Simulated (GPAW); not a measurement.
# Quasiparticle gap of ZnGeP2 (I-42d) in GPAW

Aim: the G0W0 gap of ZnGeP2 (I-42d) on PBE, step by step.

Calculated with GPAW 26.7.0; PBE and many-body steps on it, plane waves.

The database entry behind the starting cell differs from later determinations by our own check (c about 0.5 % long), so it need not match the best structure at ambient conditions.

### Step 1. The starting structure

Symmetry: I-42d, No. 122, tetragonal system. The conventional cell has a = 5.460 Å, b = 5.460 Å, c = 10.760 Å, α = 90.00°, β = 90.00°, γ = 90.00°. Nearest to Zn lie 4 P at 2.40 Å. Nearest to Ge lie 4 P at 2.31 Å. Nearest to P lie 2 Ge at 2.31 Å and 2 Zn at 2.40 Å. Farther neighbours are not listed.

The cell and positions come from the Crystallography Open Database and are kept as given unless a step says otherwise.

### Step 2. Ground state

This step: GPAW 26.7.0; DFT, PBE, plane waves, PAW.

The ground-state density comes first.

Contents of run.py:

```python
import json
import numpy as np
from gpaw.mpi import world
from ase import Atoms
from gpaw import GPAW, PW, FermiDirac

atoms = Atoms(['Zn', 'Zn', 'Ge', 'Ge', 'P', 'P', 'P', 'P'],
    cell=[[-2.7300000000, 2.7300000000, 5.3800000000],
      [2.7300000000, -2.7300000000, 5.3800000000],
      [2.7300000000, 2.7300000000, -5.3800000000]],
    scaled_positions=[[0.0000000000, 0.0000000000, 0.0000000000],
      [0.7500000000, 0.2500000000, 0.5000000000],
      [0.5000000000, 0.5000000000, 0.0000000000],
      [0.2500000000, 0.7500000000, 0.5000000000],
      [0.3750000000, 0.3890000000, 0.5140000000],
      [0.6110000000, 0.1250000000, 0.9860000000],
      [0.8750000000, 0.8610000000, 0.4860000000],
      [0.1390000000, 0.6250000000, 0.0140000000]],
    pbc=(True, True, True))
calc = GPAW(mode=PW(600),
    xc='PBE',
    kpts={'size': (6, 6, 6), 'gamma': True},
    occupations=FermiDirac(0.001),
    nbands=-10,
    convergence={'density': 1e-6, 'bands': -3},
    maxiter=100,
    txt='gs.txt')
atoms.calc = calc
res = {'energy': atoms.get_potential_energy()}
kpts = calc.get_ibz_k_points()
res['kpts'] = kpts
res['eigenvalues'] = [calc.get_eigenvalues(kpt=k) for k in range(len(kpts))]
res['n_electrons'] = calc.get_number_of_electrons()
calc.write('gs.gpw')

if world.rank == 0:
    with open('result.json', 'w') as f:
        json.dump(res, f, default=lambda x: x.tolist())
```

Launch:

```
$ mpirun -n 4 gpaw python run.py
```

Numbers of over 12 decimals in the logs are rounded to 6 here.

The program printed:

```text
__  _  _
 | _ |_)|_||  |
 |__||  | ||/\| - 26.7.0

Input parameters:
  mode=PW(ecut=600.0),
  convergence={'density': 1e-06, 'bands': -3},
  kpts=MonkhorstPack(size=(6, 6, 6), gamma=True),
  maxiter=100,
  nbands=-10,
  occupations=Occupations(name='fermi-dirac', width=0.001, fixmagmom=False),
  xc=XC(name='PBE')
  [... matrices ...]
Diagonalizing LCAO Hamiltonian
Converting LCAO to pw mode

            P

        Ge

          Zn
           P   Ge
             P

              P
        Zn

Atoms  # Å, Bohr magnetons
|   | symbol |        x |         y |         z |    initial magnetic moments |
| 0 |     Zn | 0.000000 |  0.000000 |  0.000000 | ( 0.0000,  0.0000,  0.0000) |
| 1 |     Zn | 0.000000 |  2.730000 |  2.690000 | ( 0.0000,  0.0000,  0.0000) |
| 2 |     Ge | 0.000000 |  0.000000 |  5.380000 | ( 0.0000,  0.0000,  0.0000) |
| 3 |     Ge | 2.730000 |  0.000000 |  2.690000 | ( 0.0000,  0.0000,  0.0000) |
| 4 |      P | 1.441440 |  1.365000 |  1.345000 | ( 0.0000,  0.0000,  0.0000) |
| 5 |      P | 1.365000 |  4.018560 | -1.345000 | ( 0.0000,  0.0000,  0.0000) |
| 6 |      P | 1.288560 |  1.365000 |  6.725000 | ( 0.0000,  0.0000,  0.0000) |
| 7 |      P | 1.365000 | -1.288560 |  4.035000 | ( 0.0000,  0.0000,  0.0000) |

Unit cell  # Å
| periodic |         x |         y |         z |  lengths |     angles |
|      yes | -2.730000 |  2.730000 |  5.380000 | 6.621948 | 131.305557 |
|      yes |  2.730000 | -2.730000 |  5.380000 | 6.621948 | 131.305557 |
|      yes |  2.730000 |  2.730000 | -5.380000 | 6.621948 |  71.328061 |

Number of symmetries: 4
Symmetry operations  # r_c * U_cc + t_c -> r_c
|   | kind |            matrix            |
| 0 |  E   |  1, 0, 0,  0, 1, 0,  0, 0, 1 |
| 1 |  C2  |  0, 1, 0,  1, 0, 0, -1,-1,-1 |
| 2 |  S4  |  0, 0, 1, -1,-1,-1,  0, 1, 0 |
| 3 |  S4  | -1,-1,-1,  0, 0, 1,  1, 0, 0 |

BZ-sampling:
  Number of BZ points: 216
  Number of IBZ points: 36

  Monkhorst-Pack size: [6, 6, 6]
  Monkhorst-Pack shift: [0.083333, 0.083333, 0.083333]

K-points  # in reciprocal-cell coordinates
|     |                                coordinates |     weight |
|   0 | (  0.00000000,   0.00000000,   0.00000000) | 0.00462963 |
|   1 | (  0.16666667,  -0.16666667,   0.00000000) | 0.01851852 |
|   2 | (  0.16666667,  -0.16666667,   0.16666667) | 0.01851852 |
|   3 | (  0.16666667,   0.00000000,   0.00000000) | 0.03703704 |
|   4 | (  0.16666667,   0.16666667,  -0.16666667) | 0.00925926 |
|   5 | (  0.33333333,  -0.33333333,  -0.16666667) | 0.01851852 |
|   6 | (  0.33333333,  -0.33333333,   0.00000000) | 0.01851852 |
|   7 | (  0.33333333,  -0.33333333,   0.16666667) | 0.01851852 |
|   8 | (  0.33333333,  -0.33333333,   0.33333333) | 0.01851852 |
|   9 | (  0.33333333,  -0.16666667,  -0.16666667) | 0.03703704 |
| ... |                                            |            |
|  35 | (  0.50000000,   0.50000000,   0.50000000) | 0.00462963 |

Plane wave coefficients: 5378
Cutoff: 600.0 eV

Spin-components: 1 (collinear spins)
Bands:           36
Projectors:      42
Spin-degeneracy: 2
Datatype:        complex128

  Storage: CPU
  Wave functions: 110_916_864 bytes (27_729_216 per core)
  Projectors: 101_673_792 bytes (25_418_448 per core)
  [... matrices ...]
Parallelization:
  kpt:    4
  domain: 1
  band:   1

Density:
  Valence electrons: 52.0
  Components: 1
  Grid points: [40 40 40]
  Charge: 0.0  # |e|

Potential:
  Grid points: [40 40 40]

species:
  Zn:
    name:    Zinc
    Z:       30.0
    valence: 12
    core:    18
    charge:  0.0  # [|e|]
    compensation charges:
      type: gauss
      rc: 0.37  # [Å]
      lmax: 2
    cutoffs:
      filter: 2.14  # [Å]
      core: 2.28  # [Å]
    projectors
    | kind |    occ | energy [eV] | rcut [Å] |
    |   4s |  2.000 |      -5.977 |    1.286 |
    |   4p |  0.000 |      -1.117 |    1.270 |
    |   3d | 10.000 |     -10.142 |    1.180 |
    |    s |        |      21.234 |    1.286 |
    |    p |        |      26.095 |    1.270 |
    |    d |        |      17.070 |    1.180 |

    Using partial waves for Zn as LCAO basis

  Ge:
    name:    Germanium
    Z:       32.0
    valence: 4
    core:    28
    charge:  0.0  # [|e|]
    compensation charges:
      type: gauss
      rc: 0.32  # [Å]
      lmax: 2
    cutoffs:
      filter: 1.77  # [Å]
      core: 3.42  # [Å]
    projectors
    | kind |    occ | energy [eV] | rcut [Å] |
    |   4s |  2.000 |     -11.726 |    1.005 |
    |   4p |  2.000 |      -3.896 |    1.005 |
    |    s |        |      15.485 |    1.005 |
    |    p |        |      23.315 |    1.005 |
    |    d |        |       0.000 |    1.005 |

    Using partial waves for Ge as LCAO basis

  P:
    name:    Phosphorus
    Z:       15.0
    valence: 5
    core:    10
    charge:  0.0  # [|e|]
    compensation charges:
      type: gauss
      rc: 0.30  # [Å]
      lmax: 2
    cutoffs:
      filter: 1.69  # [Å]
      core: 1.81  # [Å]
    projectors
    | kind |    occ | energy [eV] | rcut [Å] |
    |   3s |  2.000 |     -13.968 |    0.953 |
    |   3p |  3.000 |      -5.506 |    0.953 |
    |    s |        |      13.244 |    0.953 |
    |    p |        |      21.705 |    0.953 |
    |    d |        |       0.000 |    0.953 |

    Using partial waves for P as LCAO basis

Reference energy: -249129.583646  # eV

eigensolver:
  PPCG
  Converge bands: -3
  niter=2

density mixing:
  MSR1-Mixer
  Pratt-step length: 0.05
  Maximum mixing coefficient: 0.75
  Old densities: 10
  SVD Regularization: 0.005
  Good broyden scale: 1.0
  Trust region scale: 1.0
  Backstep threshold: 4.0
  History deletion threshold: 6.0
  Fourier metric: weight=20.0, sigma=0.015

occupation numbers:
  Fermi-Dirac:
    width: 0.0010  # eV

poisson solver:
  ecut: 4800.0  # eV

xc functional:
  name: PBE with 2 nearest neighbor stencil

Initialization done in: 5.431 s

convergence criteria:
- Maximum integral of absolute [dens]ity change: 1e-06 electrons / valence electron
- Maximum [total energy] change in last 3 cyles: 0.0005 eV / valence electron
- Maximum integral of absolute [eigenst]ate change: 4e-08 eV^2 / valence electron
maximum number of iterations: 100

SCF iterations
|iter     |     time |      energy | eigst |  dens |
|iter:   1|  |  -35.389310 | +1.36 |       |
|iter:   2|  |  -35.249587 | +0.85 | -1.04 |
|iter:   3|  |  -34.583591 | +0.29 | -1.08 |
|iter:   4|  |  -34.532987 | -0.12 | -1.52 |
|iter:   5|  |  -34.522965 | -0.39 | -2.19 |
|iter:   6|  |  -34.524437c| -0.69 | -2.46 |
|iter:   7|  |  -34.524516c| -0.83 | -3.23 |
|iter:   8|  |  -34.524520c| -1.06 | -3.88 |
|iter:   9|  |  -34.524520c| -1.18 | -4.73 |
|iter:  10|  |  -34.524520c| -1.38 | -5.06 |
|iter:  11|  |  -34.524520c| -1.48 | -5.63 |
|iter:  12|  |  -34.524520c| -1.65 | -6.21c|
|iter:  13|  |  -34.524520c| -1.74 | -6.79c|
|iter:  14|  |  -34.524520c| -1.91 | -7.41c|
|iter:  15|  |  -34.524520c| -1.99 | -8.15c|
|iter:  16|  |  -34.524520c| -2.14 | -8.46c|
|iter:  17|  |  -34.524520c| -2.22 | -8.85c|
|iter:  18|  |  -34.524520c| -2.38 | -9.29c|
|iter:  19|  |  -34.524520c| -2.45 | -9.82c|
|iter:  20|  |  -34.524520c| -2.60 |-10.22c|
|iter:  21|  |  -34.524520c| -2.68 |-10.66c|
|iter:  22|  |  -34.524520c| -2.81 |-11.32c|
|iter:  23|  |  -34.524520c| -2.91 |-11.75c|
|iter:  24|  |  -34.524520c| -3.01 |-11.96c|
|iter:  25|  |  -34.524520c| -3.09 |-12.30c|
|iter:  26|  |  -34.524520c| -3.22 |-12.41c|
|iter:  27|  |  -34.524520c| -3.29 |-12.61c|
|iter:  28|  |  -34.524520c| -3.38 |-12.69c|
|iter:  29|  |  -34.524520c| -3.49 |-12.81c|
[...]
|iter:  55|  |  -34.524520c| -5.44 |-14.41c|
|iter:  56|  |  -34.524520c| -5.51 |-14.96c|
|iter:  57|  |  -34.524520c| -5.58 |-14.63c|
|iter:  58|  |  -34.524520c| -5.64 |-15.12c|
|iter:  59|  |  -34.524520c| -5.70 |-14.80c|
[... further lines of this kind ...]
|iter:  82|  |  -34.524520c| -7.41c|-15.18c|

Converged in 82 steps
SCF loop duration: 261.119 s (3.184 s/step)
Energy contributions relative to reference atoms: (reference = -249129.583646)
  [... matrices ...]
Energy contributions:
  Kinetic:          57.875565
  Coulomb:         -50.328478
  Zero:             -0.114856
  External:          0.000000
  Xc:              -41.956751
  Entropy:          -0.000000
  Spinorbit:         0.000000
  ----------------------------
  Free energy:     -34.524520
  Extrapolated:    -34.524520

dipole moment: (-14.476165, -13.733996, 7.192486)  # |e|*Ang

Fermi level: 5.697
Eigenvalues  # (at kpt = [0.000, 0.000, 0.000])
| band index |      eig [eV] | occ [0-2] |
|          0 |        -8.029 |     2.000 |
|        ... |               |           |
|         18 |         0.906 |     2.000 |
|         19 |         1.239 |     2.000 |
|         20 |         1.700 |     2.000 |
|         21 |         2.826 |     2.000 |
|         22 |         2.826 |     2.000 |
|         23 |         5.136 |     2.000 |
|         24 |         5.136 |     2.000 |
|         25 |         5.193 |     2.000 |
|         26 |         6.701 |     0.000 |
[...]
|         30 |         8.429 |     0.000 |
|         31 |         8.641 |     0.000 |
|         32 |         9.988 |     0.000 |
|         33 |        10.006 |     0.000 |
|        ... |               |           |
|         35 |        10.134 |     0.000 |

Gap: 1.402 eV
Transition (v -> c):
  (s=0, k=0, n=25, [0.00, 0.00, 0.00]) -> (s=0, k=32, n=26, [0.50, 0.50, 0.00])
Direct/indirect transitions are different
Direct gap: 1.508 eV
Transition at: (s=0, k=0, n=25, [0.00, 0.00, 0.00])
# Writing to gs.gpw (mode='')
  [... matrices ...]
```

The job ended after 4.5 min (4 MPI ranks of Intel Xeon Platinum 8375C at 2.90GHz (Ice Lake), shared host; peak memory 1.2 GiB).

Numbers from this step:

| Property | Result |
| --- | --- |
| total energy | -34.52 eV |
| gap | 1.402 eV |
| k of the valence top | 0, 0, 0 |
| k of the conduction bottom | 0.5, 0.5, 0 |
| least direct gap | 1.508 eV |

The gap is indirect, with the least direct gap 0.11 eV higher.

### Step 3. Bands along the symmetry lines

Levels along a band path, at the cheap level, show where the edges lie and whether the meshes to come will hold them.

Contents of run.py:

```python
import json
import numpy as np
from gpaw.mpi import world
from gpaw import GPAW

path = [[0.000000, 0.000000, 0.000000],
    [0.000000, 0.000000, 0.062500],
    [0.000000, 0.000000, 0.125000],
    [0.000000, 0.000000, 0.187500],
    [0.000000, 0.000000, 0.250000],
    [0.000000, 0.000000, 0.312500],
    [0.000000, 0.000000, 0.375000],
    [0.000000, 0.000000, 0.437500],
    [0.000000, 0.000000, 0.500000],
    [0.031250, 0.031250, 0.468750],
    [0.062500, 0.062500, 0.437500],
    [0.093750, 0.093750, 0.406250],
    [0.125000, 0.125000, 0.375000],
    [0.156250, 0.156250, 0.343750],
    [0.187500, 0.187500, 0.312500],
    [0.218750, 0.218750, 0.281250],
    [0.250000, 0.250000, 0.250000],
    [0.218750, 0.281250, 0.218750],
    [0.187500, 0.312500, 0.187500],
    [0.156250, 0.343750, 0.156250],
    [0.125000, 0.375000, 0.125000],
    [0.093750, 0.406250, 0.093750],
    [0.062500, 0.437500, 0.062500],
    [0.031250, 0.468750, 0.031250],
    [0.000000, 0.500000, 0.000000],
    [0.000000, 0.437500, 0.000000],
    [0.000000, 0.375000, 0.000000],
    [0.000000, 0.312500, 0.000000],
    [0.000000, 0.250000, 0.000000],
    [0.000000, 0.187500, 0.000000],
    [0.000000, 0.125000, 0.000000],
    [0.000000, 0.062500, 0.000000],
    [0.000000, 0.000000, 0.000000],
    [0.062500, 0.062500, -0.062500],
    [0.125000, 0.125000, -0.125000],
    [0.187500, 0.187500, -0.187500],
    [0.250000, 0.250000, -0.250000],
    [0.312500, 0.312500, -0.312500],
    [0.375000, 0.375000, -0.375000],
    [0.437500, 0.437500, -0.437500],
    [0.500000, 0.500000, -0.500000],
    [0.476797, 0.523203, -0.476797],
    [0.453593, 0.546407, -0.453593],
    [0.430390, 0.569610, -0.430390],
    [0.407186, 0.592814, -0.407186],
    [0.383983, 0.616017, -0.383983],
    [0.360779, 0.639221, -0.360779],
    [0.337576, 0.662424, -0.337576],
    [0.314373, 0.685627, -0.314373],
    [-0.314373, 0.314373, 0.314373],
    [-0.275076, 0.275076, 0.275076],
    [-0.235779, 0.235779, 0.235779],
    [-0.196483, 0.196483, 0.196483],
    [-0.157186, 0.157186, 0.157186],
    [-0.117890, 0.117890, 0.117890],
    [-0.078593, 0.078593, 0.078593],
    [-0.039297, 0.039297, 0.039297],
    [0.000000, 0.000000, 0.000000],
    [0.000000, 0.000000, 0.500000],
    [-0.016093, 0.016093, 0.500000],
    [-0.032186, 0.032186, 0.500000],
    [-0.048279, 0.048279, 0.500000],
    [-0.064373, 0.064373, 0.500000],
    [-0.080466, 0.080466, 0.500000],
    [-0.096559, 0.096559, 0.500000],
    [-0.112652, 0.112652, 0.500000],
    [-0.128745, 0.128745, 0.500000],
    [0.500000, 0.500000, -0.128745],
    [0.500000, 0.500000, -0.175152],
    [0.500000, 0.500000, -0.221559],
    [0.500000, 0.500000, -0.267966],
    [0.500000, 0.500000, -0.314373],
    [0.500000, 0.500000, -0.360779],
    [0.500000, 0.500000, -0.407186],
    [0.500000, 0.500000, -0.453593],
    [0.500000, 0.500000, -0.500000]]
calc = GPAW('gs.gpw').fixed_density(kpts=path,
    symmetry='off',
    nbands=36,
    convergence={'bands': 32},
    txt='bands.txt')
res = {}
kpts = calc.get_ibz_k_points()
res['kpts'] = kpts
res['eigenvalues'] = [calc.get_eigenvalues(kpt=k) for k in range(len(kpts))]
res['n_electrons'] = calc.get_number_of_electrons()

if world.rank == 0:
    with open('result.json', 'w') as f:
        json.dump(res, f, default=lambda x: x.tolist())
```

Launch:

```
$ mpirun -n 4 gpaw python run.py
```

The program printed:

```text
Diagonalizing LCAO Hamiltonian
Converting LCAO to pw mode
convergence criteria:
- Maximum integral of absolute [eigenst]ate change: 4e-08 eV^2 / valence electron
maximum number of iterations: 100

SCF iterations
|iter     |     time |      energy | eigst |  dens |
|iter:   1|  |             | +1.14 |       |
|iter:   2|  |             | +0.40 |       |
|iter:   3|  |             | -0.06 |       |
[...]
|iter:  23|  |             | -7.08 |       |
|iter:  24|  |             | -7.34 |       |
|iter:  25|  |             | -7.86c|       |
SCF steps: 25
  __  _  _
 | _ |_)|_||  |
 |__||  | ||/\| - 26.7.0

Input parameters:
  mode=PW(ecut=600.0),
  convergence={'bands': 32},
  gpts=array([40, 40, 40]),
  kpts=KPoints(kpts=array([[ 0.      ,  0.      ,  0.      ],
         [ 0.      ,  0.      ,  0.0625  ],
         [ 0.      ,  0.      ,  0.125   ],
         [ 0.      ,  0.      ,  0.1875  ],
[...]
[ 0.476797,  0.523203, -0.476797],
         [ 0.453593,  0.546407, -0.453593],
[...]
[ 0.407186,  0.592814, -0.407186],
         [ 0.383983,  0.616017, -0.383983],
         [ 0.360779,  0.639221, -0.360779],
         [ 0.337576,  0.662424, -0.337576],
         [ 0.314373,  0.685627, -0.314373],
         [-0.314373,  0.314373,  0.314373],
         [-0.275076,  0.275076,  0.275076],
         [-0.235779,  0.235779,  0.235779],
         [-0.196483,  0.196483,  0.196483],
         [-0.157186,  0.157186,  0.157186],
         [-0.11789 ,  0.11789 ,  0.11789 ],
         [-0.078593,  0.078593,  0.078593],
         [-0.039297,  0.039297,  0.039297],
         [ 0.      ,  0.      ,  0.      ],
         [ 0.      ,  0.      ,  0.5     ],
         [-0.016093,  0.016093,  0.5     ],
         [-0.032186,  0.032186,  0.5     ],
         [-0.048279,  0.048279,  0.5     ],
[...]
[-0.112652,  0.112652,  0.5     ],
         [-0.128745,  0.128745,  0.5     ],
         [ 0.5     ,  0.5     , -0.128745],
         [ 0.5     ,  0.5     , -0.175152],
         [ 0.5     ,  0.5     , -0.221559],
[...]
[ 0.5     ,  0.5     , -0.407186],
         [ 0.5     ,  0.5     , -0.453593],
         [ 0.5     ,  0.5     , -0.5     ]])),
  maxiter=100,
  nbands=36,
  occupations=Occupations(name='fermi-dirac', width=0.001, fixmagmom=False),
  parallel={},
  symmetry=Symmetry(point_group=False, time_reversal=False),
  xc=XC(name='PBE')
  [... matrices ...]
timing:  # [seconds]
  Total: 0.044  # ━━━━━━━━━━━━━━━━━━━━━━━━━━━━━━━━━━━━━━━━━━━━━━━━━━━━━━━━━━━
```

The job ended after 2.4 min (4 MPI ranks; peak memory 1.5 GiB; 9.6 min of CPU time).

This step gave:

```yaml
gap: 1.342 eV
k_of_the_valence_top: 0, 0, 0
k_of_the_conduction_bottom: 0.4304, 0.5696, -0.4304
least_direct_gap: 1.508 eV
```

The gap is 1.342 eV, −0.059 eV from the run before at this level.

The electronic bands at the labelled points (eV, zero at the top of the highest filled band):

| point | band 23 | band 24 | band 25 | band 26 | band 27 | band 28 | band 29 | band 30 |
| --- | --- | --- | --- | --- | --- | --- | --- | --- |
| Γ | -2.37 | -0.06 | -0.06 | 0.00 | 1.51 | 1.51 | 1.84 | 3.24 |
| halfway | -2.01 | -1.60 | -1.20 | -0.27 | 2.04 | 2.24 | 3.00 | 3.86 |
| X | -1.09 | -1.09 | -0.66 | -0.66 | 1.40 | 1.40 | 3.14 | 3.14 |
| halfway | -1.08 | -1.08 | -0.84 | -0.84 | 1.71 | 1.71 | 3.06 | 3.06 |
| P | -1.07 | -1.07 | -0.99 | -0.99 | 2.07 | 2.07 | 2.89 | 2.89 |
| halfway | -1.73 | -1.50 | -1.18 | -1.02 | 2.08 | 2.44 | 2.97 | 3.68 |
| N | -2.29 | -1.76 | -1.52 | -0.86 | 2.46 | 2.61 | 2.92 | 4.05 |
| halfway | -2.27 | -1.70 | -0.80 | -0.36 | 2.23 | 2.53 | 2.63 | 3.07 |
| Γ | -2.37 | -0.06 | -0.06 | 0.00 | 1.51 | 1.51 | 1.84 | 3.24 |
| halfway | -2.10 | -1.45 | -0.71 | -0.71 | 1.63 | 2.10 | 2.29 | 2.65 |
| M | -1.87 | -1.87 | -1.19 | -1.19 | 1.47 | 1.47 | 1.62 | 1.62 |
| halfway | -2.22 | -1.58 | -1.50 | -1.03 | 1.35 | 2.00 | 2.09 | 2.18 |
| S | -2.23 | -2.01 | -1.10 | -0.72 | 1.55 | 2.62 | 2.72 | 3.14 |
| jump to S0 | -2.23 | -2.01 | -1.10 | -0.72 | 1.55 | 2.62 | 2.72 | 3.14 |
| halfway | -2.24 | -1.62 | -1.00 | -0.67 | 2.13 | 2.96 | 3.06 | 3.13 |
| Γ | -2.37 | -0.06 | -0.06 | 0.00 | 1.51 | 1.51 | 1.84 | 3.24 |
| jump to X | -1.09 | -1.09 | -0.66 | -0.66 | 1.40 | 1.40 | 3.14 | 3.14 |
| halfway | -1.11 | -1.11 | -0.77 | -0.77 | 1.50 | 1.50 | 3.35 | 3.35 |
| R | -1.19 | -1.19 | -0.99 | -0.99 | 1.77 | 1.77 | 3.58 | 3.58 |
| jump to G | -1.19 | -1.19 | -0.99 | -0.99 | 1.77 | 1.77 | 3.58 | 3.58 |
| halfway | -1.68 | -1.68 | -1.29 | -1.29 | 1.88 | 1.88 | 2.54 | 2.54 |
| M | -1.87 | -1.87 | -1.19 | -1.19 | 1.47 | 1.47 | 1.62 | 1.62 |

(Part 1 of 2 ends here.)

[Paths, hosts, dates, memory and timing lines, banners, echoed tables and standing remarks are left out of the program output.]

[Logs are printed without paths, hosts, clocks, repeated set-up lines and the standing remarks that a program may print on its own settings, such as how far it seeks lower states.]

[Runs of the session that timed out or met a known fault of the program may be left out.]

[Hosts, paths, dates, database ids (printed as entryN), source tags and the programs' standing remarks are cut or masked in the printed files.]
